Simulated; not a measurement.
**Ionisation potential and electron affinity of P (layers cut from the bulk crystal)**

Aim: where the band edges of P (layers cut from the bulk crystal) lie below the vacuum, level by level.

Calculated with an electronic-structure code; density functionals and G0W0, plane waves, PAW, Coulomb interaction cut off across the vacuum.

### 1. Starting point

The cell holds 4 atoms: 4 P. Cell: a = 4.440 Å, b = 3.297 Å, c = 27.400 Å, α = 90.0°, β = 90.0°, γ = 90.0°. It derives from P. Vacuum lies along c.

The structure was relaxed with PBE-D3(BJ). The runs that relaxed it are not among those shown. The default PAW set here is soft_1. Its files were made with PBE. The Coulomb interaction is cut off across the vacuum.

### 2. PBE, 4×6×1 mesh

Levels along a band path, at the cheap level, show where the edges lie and whether the meshes to come will hold them.

This step: DFT, PBE, plane waves, PAW.

input.yaml

```yaml
crystal:
  lattice:
    - [4.4396593299, 0.0, 0.0]
    - [0.0, 3.2973472277, 0.0]
    - [0.0, 0.0, 27.4]
  atoms:
    - { symbol: P, position: [0.4175149717, 0.3983795, 0.4612761587] }
    - { symbol: P, position: [0.0824850283, 0.8983795, 0.4612761587] }
    - { symbol: P, position: [0.9175149717, 0.8983795, 0.5387238413] }
    - { symbol: P, position: [0.5824850283, 0.3983795, 0.5387238413] }
  periodic: [true, true, false]
kpoints:
  mp_grid: { grid: [4, 6, 1] }
  band_path:
    path: [[0, 0, 0], [0.5, 0, 0], [0.5, 0.5, 0], [0, 0.5, 0], [0, 0, 0]]
    npoints: 10
hamiltonian:
  xc: pbe
  pseudopotentials: { kind: paw, paw: { folder: "./paw" } }
scf:
  occupations: { method: fermi_dirac, width: 0.02 }
  n_extra_bands: 5
output:
  eigenvalues: true
  write_density: true
  write_potential: true
  elf: true
  volumetric_format: npy
```

Started as:

```
$ dft run input.yaml --threads 3 --pin off --max-ram 92160MiB --backend cuda --events-out ev --progress --plain --runs-dir out --devices 1 --max-vram 13GiB
```

Numbers of over 12 decimals in the logs are rounded to 6 here.

The log of the run:

```text
scf.n_extra_bands = 5 over 10 filled bands (N_el = 20.0): the run solves 15 bands
GPUs: using 1 of 1 available (devices: 1).
Engine: dft, x86_64-unknown-linux-gnu
Pseudopotentials: kind: paw
Pseudopotential: P, paw, valence charge 5, recommended cutoff 420 eV (normal), <dir>
Functional definition: PBE
  parameter kappa = 0.804
  parameter beta = 0.066725
  exchange = pbe_x(kappa = kappa, mu = beta*pi^2/3)
  correlation = pbe_c(beta = beta)
device memory: the entry about to start is reckoned to put 1.7 GiB on a device that reports 69.2 GiB free (of which the cap on the GPU budget leaves the run 13.0 GiB)
GPU FFT provider: cuFFT
GPU libraries: cuBLAS 13.8.2, cuFFT 12.4.0, cuSOLVER 12.3.4
Crystal: 4 atoms, lattice volume = 401.111 Å³
Basis set: ecut = 420 eV, 7891 PW (Γ)
Bands: 15, of which v1, the nominal top of the filled ones, is band 10 counted from 1 (9 counted from 0)
Symmetry: 8 space group operations
Space group: Pmna (ITA 53), of the structure as read, at distance tolerance 7.4e-5 Å
k-points: 12 of 24
Non-local potential: P, projectors of the file, l = 0: 2, l = 1: 2, l = 2: 1
PAW form: soft (Blöchl's): semilocal exchange-correlation on the pseudo side does not see the compensation charge
PAW one-centre angular grid: P, 110 points (default); XC on 64 Gauss nodes
Initial density: superposition of atomic densities (neutral atoms: chi_scale 0, normalization atom)
Initial wavefunctions: pseudopotential atomic-orbital guess
GPU buffer pool allocated for 138240 grid points (all kernels)
GPU transforms: local potential and band sums: pruned to the plane-wave sphere, on 30×24×192
Functional: x = pbe(κ = 0.804, μ = 0.219515), c = pbe(β = 0.066725)
SCF iter   1: F=—  HF=-3022.824752 eV  |F-HF|=—  |Δ(HF+E_count)|=         —  Δρ=1.74e-2  dr2=9.01e-1  ethr=3.10e-3  ⟨swp⟩=17.3  Hψ=2394  notcnv=0
preconditioner: auto → Resta (q_TF=auto, 1.655 Å⁻¹)  ε∞=1.8  [insulator: Δε(μ)=0.891 eV  Ē_g=9.322 eV  σ=0.020 eV  W_gap=1.00  n_scr=28 (ndim 8)  ℏωp=8.3 eV  f_vac=0.742  D(μ)=0.00/eV (n_scr^D=0)  ε∞_Penn≈1.8  vacuum switching on, ρ_ref=6.3e-3 e/Å³]
SCF iter   2: F=—  HF=-3022.647699 eV  |F-HF|=—  |Δ(HF+E_count)|=   1.77e-1  Δρ=8.96e-3  dr2=2.27e-1  ethr=3.10e-3  ⟨swp⟩=1.4  Hψ=281  notcnv=0
SCF iter   3: F=—  HF=-3022.613390 eV  |F-HF|=—  |Δ(HF+E_count)|=   3.43e-2  Δρ=1.03e-3  dr2=5.16e-3  ethr=1.13e-3  ⟨swp⟩=3.8  Hψ=392  notcnv=0
SCF iter   4: F=—  HF=-3022.610983 eV  |F-HF|=—  |Δ(HF+E_count)|=   2.41e-3  Δρ=2.39e-4  dr2=4.39e-4  ethr=2.58e-5  ⟨swp⟩=3.5  Hψ=524  notcnv=0
SCF iter   5: F=—  HF=-3022.610946 eV  |F-HF|=—  |Δ(HF+E_count)|=   3.69e-5  Δρ=1.10e-4  dr2=7.83e-5  ethr=2.19e-6  ⟨swp⟩=3.2  Hψ=373  notcnv=0
SCF iter   6: F=—  HF=-3022.610911 eV  |F-HF|=—  |Δ(HF+E_count)|=   3.54e-5  Δρ=1.31e-5  dr2=7.88e-7  ethr=3.91e-7  ⟨swp⟩=3.0  Hψ=372  notcnv=0
SCF iter   7: F=—  HF=-3022.610911 eV  |F-HF|=—  |Δ(HF+E_count)|=   7.28e-7  Δρ=4.23e-6  dr2=1.39e-7  ethr=5.00e-10  ⟨swp⟩=9.1  Hψ=998  notcnv=0
SCF iter   8: F=-3022.610911 eV  HF=-3022.610911 eV  |F-HF|=8.04e-10  |Δ(HF+E_count)|=   3.18e-8  Δρ=4.18e-7  dr2=1.32e-9  ethr=5.00e-10  ⟨swp⟩=2.6  Hψ=379  notcnv=0
SCF 1 converged in 8 iterations: F = -3022.610911 eV  dr2 = 1.32e-9
[...]
device memory: the entry about to start is reckoned to put 3.0 GiB on a device that reports 71.4 GiB free (of which the cap on the GPU budget leaves the run 13.0 GiB)
NSCF: frozen V_eff on 41 k-points, pencils in batches of 32, up to order 68
WARN: The output density's exchange-correlation potential varies sharply where the density is thin. Do not read a vacuum level from v_tot or v_xc, or from such a field of the output density. On a cell that repeats whose density bears no net charge and no dipole along the vacuum's axis use v_es (v_loc + v_h of the components); under efield.dipole_correction with no amplitude use v_es + v_field, which holds any externa [...]
SCF converged after 8 iterations
Free energy (F): -3022.610911 eV
Harris-Foulkes:  -3022.610911 eV  (|F-HF|=8.04e-10)
Internal energy: -3022.610911 eV  (E = F + TS)
E sigma→0 (E₀):  -3022.610911 eV
Fermi energy:    -4.542415 eV
--- Per-component energies (eV) ---
  E_band       = -222.417608
  E_kinetic    = 273.411202
  E_local      = -13751.125206  (includes V_loc(G=0)·N_el)
  E_nonlocal   = 130.265406
  E_hartree    = 6699.045587
  E_xc         = -290.313580
  E_vxc        = -242.281048  (∫ρ·V_xc dr)
  E_paw        = -2232.620133  (= ΣΔE_a)
  E_vpaw       = -30.781054  (= ΣTr[D̂ρ^β])
  E_aug_tail   = -0.000001  (compensation charges beyond the density's cutoff)
  E_ewald      = 6148.725814
  E_smearing   = -0.000000  (= −TS)
  E_closure    = -0.000000  (closes the sum)
  Σ components = -3022.610911   (vs F -3022.610911, Δ=0.00e0)
--- Band table (eV; the first three rows and the last of 12) ---
  k-point 0: bands = [... 6 lower, -8.3918, -6.7811, -6.6930, -4.9102, -4.1747, -3.3679, -2.2188, -1.4751, ... 1 higher]
  k-point 1: bands = [... 6 lower, -9.3157, -7.7687, -6.6423, -5.0576, -3.8573, -2.8787, -1.0948 (-1.0948°), -0.7389, ... 1 higher]
  k-point 2: bands = [... 6 lower, -8.5095, -7.7089, -6.7829, -5.8919, -3.9359, -3.0049, -2.7303, -2.2379, ... 1 higher]
  k-point 11: bands = [... 6 lower, -9.7725, -9.7725, -6.2127, -6.2127, -2.5119, -2.5119, -0.6695, -0.6695, ... 1 higher]
  ° read free of the cell's end (the report's vacuum.weakly_bound_levels)
```

The job ended after 18 s (1 × NVIDIA H100 80GB HBM3 (shared by 6 runs) with 3 threads of AMD EPYC 7R13 (Zen 3), shared host; peak memory 0.97 GiB; 3.6 s of CPU time).

The column dr2 measures how far the density is from self-consistency, as an energy; F and HF (Harris–Foulkes) agree once it is small.

This step gave:

```yaml
filled_bands: 10
gap: 0.7343 eV
valence_top_at: k = (0.000, 0.050, 0.000)
conduction_bottom_at: Γ
least_direct_gap: 0.7355 eV
cell_height: 27.4 Å
thickness_between_outer_atoms: 2.122 Å
ionisation_potential_top_face: 4.909 eV
electron_affinity_top_face: 4.175 eV
```

The gap is indirect, with the least direct gap 0.001 eV higher.

Planar mean of the electrostatic potential energy against height above the sheet's middle:

| height above the sheet's middle (Å) | planar mean of the electrostatic potential energy (eV) |
| --- | --- |
| -7.99 | 0 |
| -7.56 | 0 |
| -7.14 | 0 |
| -6.71 | 0 |
| -6.28 | 0 |
| -5.85 | -5.3e-5 |
| -5.42 | -1.1e-4 |
| -4.99 | -4.9e-4 |
| -4.57 | -0.00161 |
| -4.14 | -0.00587 |
| -3.71 | -0.0209 |
| -3.28 | -0.0758 |
| -2.85 | -0.276 |
| -2.43 | -1.01 |
| -2.00 | -3.63 |
| -1.57 | -11.9 |
| -1.14 | -17.9 |
| -0.71 | -15.8 |
| -0.29 | -7.33 |
| 0.29 | -7.33 |
| 0.71 | -15.8 |
| 1.14 | -17.9 |
| 1.57 | -11.9 |
| 2.00 | -3.63 |
| 2.43 | -1.01 |
| 2.85 | -0.276 |
| 3.28 | -0.0758 |
| 3.71 | -0.0209 |
| 4.14 | -0.00587 |
| 4.57 | -0.00161 |
| 4.99 | -4.9e-4 |
| 5.42 | -1.1e-4 |
| 5.85 | -5.3e-5 |
| 6.28 | 0 |
| 6.71 | 0 |
| 7.14 | 0 |
| 7.56 | 0 |
| 7.99 | 0 |

### 3. r2SCAN, 6×8×1 mesh

r2SCAN sits between gradient functionals and hybrids in what it does to gaps, at little more than semilocal cost.

This step: DFT, r2SCAN, plane waves, PAW.

input.yaml, the sections that differ from step 2:

```yaml
kpoints:
  mp_grid: { grid: [6, 8, 1] }
  band_path:
    path:
      - [0.0, 0.0, 0.0]
      - [0.5, 0.0, 0.0]
      - [0.5, 0.5, 0.0]
      - [0.0, 0.5, 0.0]
      - [0.0, 0.05, 0.0]
    npoints: 1
hamiltonian:
  xc: r2scan
  pseudopotentials: { kind: paw, paw: { folder: "./paw" } }
scf:
  occupations: { method: fixed }
  n_extra_bands: 5
# crystal, output: as in step 2
```

The log of the run:

```text
[...]
GPUs: using 1 of 1 available (devices: 1).
[...]
GPU FFT provider: cuFFT
GPU libraries: cuBLAS 13.8.2, cuFFT 12.4.0, cuSOLVER 12.3.4
Crystal: 4 atoms, lattice volume = 401.111 Å³
Basis set: ecut = 500 eV, 10067 PW (Γ), exchange–correlation on 144×100×800 points (64 copies of the dense FFT grid, shifted against one another)
Bands: 15, of which v1, the nominal top of the filled ones, is band 10 counted from 1 (9 counted from 0)
Symmetry: 8 space group operations
[...]
k-points: 20 of 48
[...]
GPU buffer pool allocated for 180000 grid points (all kernels)
[...]
SCF iter   1: F=—  HF=-3036.450442 eV  |F-HF|=—  |Δ(HF+E_count)|=         —  Δρ=1.75e-2  dr2=8.32e-1  dr2_τ=4.71e-2  ethr=3.10e-3  ⟨swp⟩=7.8  Hψ=2298  notcnv=0  defer=59
[...]
SCF iter   9: F=-3036.495405 eV  HF=-3036.495405 eV  |F-HF|=1.71e-9  |Δ(HF+E_count)|=   6.63e-8  Δρ=6.85e-7  dr2=2.96e-9  dr2_τ=8.24e-11  ethr=5.00e-10  ⟨swp⟩=20.9  Hψ=2683  notcnv=0
SCF 1 converged in 9 iterations: F = -3036.495405 eV  dr2 = 2.96e-9
[...]
NSCF: frozen V_eff on 5 k-points
[...]
SCF converged after 9 iterations
Free energy (F): -3036.495405 eV
[...]
Internal energy: -3036.495405 eV  (E = F + TS)
E sigma→0 (E₀):  -3036.495405 eV
Fermi energy:    -5.089212 eV
[...]
--- Band table (eV; the first three rows and the last of 20) ---
  k-point 0: bands = [... 6 lower, -8.7717, -7.0260, -6.9812, -5.0892, -4.1861, -3.2697, -2.0972, -1.4414, ... 1 higher]
  k-point 1: bands = [... 6 lower, -9.6483, -7.8299, -6.9431, -5.1508, -3.9978, -2.3586, -1.8153, -0.8436, ... 1 higher]
  k-point 2: bands = [... 6 lower, -9.3168, -8.2050, -6.8706, -5.5808, -3.6185, -3.4470, -1.5243, -1.1736, ... 1 higher]
  k-point 19: bands = [... 6 lower, -10.1193, -10.1193, -6.4660, -6.4660, -2.4407, -2.4407, -0.5488, -0.5488, ... 1 higher]
```

It took 18 s on 1 × NVIDIA H100 80GB HBM3 (shared by 6 runs) with 3 threads; peak memory 1.5 GiB.

This step gave:

```yaml
gap: 0.9030 eV
valence_top_at: k = (0.000, 0.050, 0.000)
conduction_bottom_at: Γ
least_direct_gap: 0.9031 eV
cell_height: 27.40 Å
thickness_between_outer_atoms: 2.122 Å
ionisation_potential_top_face: 5.089 eV
electron_affinity_top_face: 4.186 eV
```

The gap stands +0.17 eV against PBE.

### 4. HSE06, 4×6×1 mesh

HSE06 mixes in a quarter of exact exchange at short range. Exchange couples all pairs of k points, which makes a full band path dear, so levels are read on the mesh and at chosen points.

This step: DFT, HSE06, plane waves, PAW.

input.yaml: that of step 3 with these lines changed.

```diff
@@ -12,3 +12,3 @@
 kpoints:
-  mp_grid: { grid: [6, 8, 1] }
+  mp_grid: { grid: [4, 6, 1] }
   band_path:
@@ -22,3 +22,3 @@
 hamiltonian:
-  xc: r2scan
+  xc: hse06
   pseudopotentials: { kind: paw, paw: { folder: "./paw" } }
@@ -27,7 +27,4 @@
   n_extra_bands: 5
+  convergence: { dr2_threshold: 1.0e-10 }
 output:
   eigenvalues: true
-  write_density: true
-  write_potential: true
-  elf: true
-  volumetric_format: npy
```

The log of the run:

```text
[...]
GPUs: using 1 of 1 available (devices: 1).
[...]
davidson cushion auto → on  (no smearing: the cushion is to keep the highest requested band from converging to the state above it; pin scf.eigensolver.cushion to override)
[...]
GPU FFT provider: cuFFT
GPU libraries: cuBLAS 13.8.2, cuFFT 12.4.0, cuSOLVER 12.3.4
Crystal: 4 atoms, lattice volume = 401.111 Å³
Basis set: ecut = 420 eV, 7891 PW (Γ)
[...]
k-point 0: bands = [... 6 lower, -9.1389, -7.3957, -7.2756, -5.3511, -3.9405, -3.0653, -1.7519, -0.9429, ... 1 higher]
  k-point 1: bands = [... 6 lower, -10.2224, -8.4505, -7.2550, -5.5166, -3.5930, -2.5313, -0.6099, -0.1733, ... 1 higher]
  k-point 2: bands = [... 6 lower, -9.3154, -8.4304, -7.4096, -6.4138, -3.7145, -2.6449, -2.3941, -1.8718, ... 1 higher]
  k-point 11: bands = [... 6 lower, -10.7084, -10.7084, -6.8033, -6.8033, -2.1568, -2.1568, -0.1211, -0.1211, ... 1 higher]
  the weakly bound empty levels are not read free of the cell's end (exact_exchange)
[key lines of the parts left out:]
Free energy (F): -3024.407665 eV
Fermi energy:    -5.351137 eV
```

The job ended after 39 s (1 × NVIDIA H100 80GB HBM3 (shared by 6 runs) with 3 threads; peak memory 1.8 GiB).

This step gave:

```
gap                             : 1.411 eV
valence top at                  : Γ
conduction bottom at            : Γ
least direct gap                : 1.411 eV
ionisation potential (top face) : 5.351 eV
electron affinity (top face)    : 3.940 eV
```

The gap stands +0.68 eV against PBE.

### 5. PBE0, 4×6×1 mesh

PBE0 keeps its quarter of exact exchange at all distances, which suits crystals with ε∞ near 4 best.

This step: DFT, PBE0, plane waves, PAW.

input.yaml: that of step 4 with these lines changed.

```diff
@@ -22,3 +22,3 @@
 hamiltonian:
-  xc: hse06
+  xc: pbe0
   pseudopotentials: { kind: paw, paw: { folder: "./paw" } }
@@ -27,4 +27,7 @@
   n_extra_bands: 5
-  convergence: { dr2_threshold: 1.0e-10 }
 output:
   eigenvalues: true
+  write_density: true
+  write_potential: true
+  elf: true
+  volumetric_format: npy
```

The log of the run:

```text
[...]
GPUs: using 1 of 1 available (devices: 1).
[...]
GPU FFT provider: cuFFT
GPU libraries: cuBLAS 13.8.2, cuFFT 12.4.0, cuSOLVER 12.3.4
Crystal: 4 atoms, lattice volume = 401.111 Å³
Basis set: ecut = 420 eV, 7891 PW (Γ)
Bands: 15, of which v1, the nominal top of the filled ones, is band 10 counted from 1 (9 counted from 0)
Symmetry: 8 space group operations
[...]
k-points: 12 of 24
[...]
k-point 0: bands = [... 6 lower, -9.5189, -7.7891, -7.6333, -5.6990, -3.6013, -2.7187, -1.3974, -0.5675, ... 1 higher]
  k-point 1: bands = [... 6 lower, -10.6448, -8.8259, -7.6340, -5.8671, -3.2481, -2.1833, -0.2386, 0.2010, ... 1 higher]
  k-point 2: bands = [... 6 lower, -9.7141, -8.8043, -7.7849, -6.7825, -3.3815, -2.2854, -2.0411, -1.5066, ... 1 higher]
  k-point 11: bands = [... 6 lower, -11.1317, -11.1317, -7.1770, -7.1770, -1.8030, -1.8030, 0.2638, 0.2638, ... 1 higher]
  the weakly bound empty levels are not read free of the cell's end (exact_exchange)
[key lines of the parts left out:]
Free energy (F): -3025.122224 eV
Fermi energy:    -5.699004 eV
```

It took 36 s on 1 × NVIDIA H100 80GB HBM3 (shared by 6 runs) with 3 threads; peak memory 1.8 GiB; 23 s of CPU time.

This step gave:

```yaml
gap: 2.098 eV
valence_top_at: Γ
conduction_bottom_at: Γ
least_direct_gap: 2.098 eV
ionisation_potential_top_face: 5.699 eV
electron_affinity_top_face: 3.601 eV
```

The gap stands +1.36 eV against PBE.

### 6. G0W0@PBE, 117 bands, 6×8×1 mesh

G0W0 replaces the xc potential by the self-energy, built once from these orbitals. Only a window of levels is corrected, while the sums run over the empty bands that the input names.

This step: G0W0 on PBE, plane waves, PAW.

input.yaml

```yaml
crystal:
  lattice:
    - [4.4396593299, 0.0, 0.0]
    - [0.0, 3.2973472277, 0.0]
    - [0.0, 0.0, 27.4]
  atoms:
    - { symbol: P, position: [0.4175149717, 0.3983795, 0.4612761587] }
    - { symbol: P, position: [0.0824850283, 0.8983795, 0.4612761587] }
    - { symbol: P, position: [0.9175149717, 0.8983795, 0.5387238413] }
    - { symbol: P, position: [0.5824850283, 0.3983795, 0.5387238413] }
  periodic: [true, true, false]
kpoints:
  mp_grid: { grid: [6, 8, 1] }
hamiltonian:
  xc: pbe
  pseudopotentials: { kind: paw, paw: { folder: "./paw" } }
scf:
  occupations: { method: fixed }
gw:
  n_empty_bands: 107
  ecut_chi: 24.0
  qp_bands: [v2, c2]
  qp_kpoints: band_edges
  screening: { model: contour_deformation }
```

The log of the run:

```text
GPUs: using 1 of 1 available (devices: 1).
[...]
GPU FFT provider: cuFFT
GPU libraries: cuBLAS 13.8.2, cuFFT 12.4.0, cuSOLVER 12.3.4
Crystal: 4 atoms, lattice volume = 401.111 Å³
Basis set: ecut = 420 eV, 7891 PW (Γ)
Bands: 14, of which v1, the nominal top of the filled ones, is band 10 counted from 1 (9 counted from 0)
Symmetry: 8 space group operations
[...]
k-points: 20 of 48
[...]
16    12     -2.2045    -8.7565    -3.5225   -13.6153  0.6932    -1.0954    -0.8683  root ?
    19     9     -6.2208   -15.4932     2.2261   -13.2444  0.6823    -6.2435    -6.2435  root
    19    10     -6.2208   -15.4932     2.2261   -13.2444  0.6823    -6.2435    -6.2435  root
    19    11     -2.5187    -7.4330    -3.5886   -11.8557  0.7001    -1.5948    -1.6847  root ?
    19    12     -2.5187    -7.4330    -3.5886   -11.8557  0.7001    -1.5948    -1.6847  root ?
[key lines of the parts left out:]
SCF converged after 8 iterations
Free energy (F): -3022.627271 eV
Fermi energy:    -4.918499 eV
```

Run time: 30 s. Hardware: 1 × NVIDIA H100 80GB HBM3 (shared by 6 runs) with 3 threads; peak memory 1.5 GiB.

Numbers from this step:

| Property | Result |
| --- | --- |
| bands summed | 117 |
| plane waves in the screening matrix | 117 |
| G0W0 gap on the mesh | 1.431 eV |
| k of the valence top | 0, 0, 0 |
| k of the conduction bottom | 0, 0.125, 0 |
| starting gap on the mesh | 0.7373 eV |
| least direct G0W0 gap on the computed points | 1.440 eV |

The gap on the mesh goes from 0.74 eV to 1.43 eV, a correction of +0.69 eV, though a band edge has moved to another state. The program marks an edge row as in doubt.

### 7. G0W0@PBE, 312 bands, 6×8×1 mesh

Bands and screening cutoff are moved together, since each hides the error of the other.

input.yaml: that of step 6 with these lines changed.

```diff
@@ -19,4 +19,4 @@
 gw:
-  n_empty_bands: 107
-  ecut_chi: 24.0
+  n_empty_bands: 302
+  ecut_chi: 48.0
   qp_bands: [v2, c2]
```

The log of the run:

```text
GPUs: using 1 of 1 available (devices: 1).
[...]
GPU FFT provider: cuFFT
GPU libraries: cuBLAS 13.8.2, cuFFT 12.4.0, cuSOLVER 12.3.4
Crystal: 4 atoms, lattice volume = 401.111 Å³
Basis set: ecut = 420 eV, 7891 PW (Γ)
Bands: 14, of which v1, the nominal top of the filled ones, is band 10 counted from 1 (9 counted from 0)
Symmetry: 8 space group operations
[...]
k-points: 20 of 48
[...]
16    12     -2.2045    -8.7565    -4.1938   -13.6153  0.6830    -1.4247    -1.5395  root ?
    19     9     -6.2208   -15.4932     1.9658   -13.2444  0.6729    -6.5130    -6.5039  root
    19    10     -6.2208   -15.4932     1.9658   -13.2444  0.6729    -6.5130    -6.5039  root
    19    11     -2.5187    -7.4330    -3.8449   -11.8557  0.6923    -1.8767    -1.9409  root
    19    12     -2.5187    -7.4330    -3.8449   -11.8557  0.6923    -1.8767    -1.9409  root
[key lines of the parts left out:]
SCF converged after 8 iterations
Free energy (F): -3022.627271 eV
Fermi energy:    -4.918499 eV
```

It took 36 s on 1 × NVIDIA H100 80GB HBM3 (shared by 6 runs) with 3 threads; peak memory 2.2 GiB.

Numbers from this step:

```
bands summed                                 : 312
plane waves in the screening matrix          : 309
G0W0 gap on the mesh                         : 1.400 eV
k of the valence top                         : 0, 0, 0
k of the conduction bottom                   : 0, 0, 0
starting gap on the mesh                     : 0.7373 eV
least direct G0W0 gap on the computed points : 1.400 eV
```

Against the run with 6×8×1 mesh, 107 empty bands, screening to 24 eV, the gap moves by −0.03 eV.

(Continued in part 2 of 2.)

[Paths, hosts, dates, memory and timing lines, banners, echoed tables and standing remarks are left out of the program output.]

[Logs are printed without paths, hosts, clocks, repeated set-up lines and the standing remarks that a program may print on its own settings, such as how far it seeks lower states.]

[Runs of the session that timed out or met a known fault of the program may be left out.]

[Cells called generated may have been cut or substituted from an entry of the Crystallography Open Database or the Materials Project.]

[Hosts, paths, dates, database ids (printed as entryN), source tags and the programs' standing remarks are cut or masked in the printed files.]
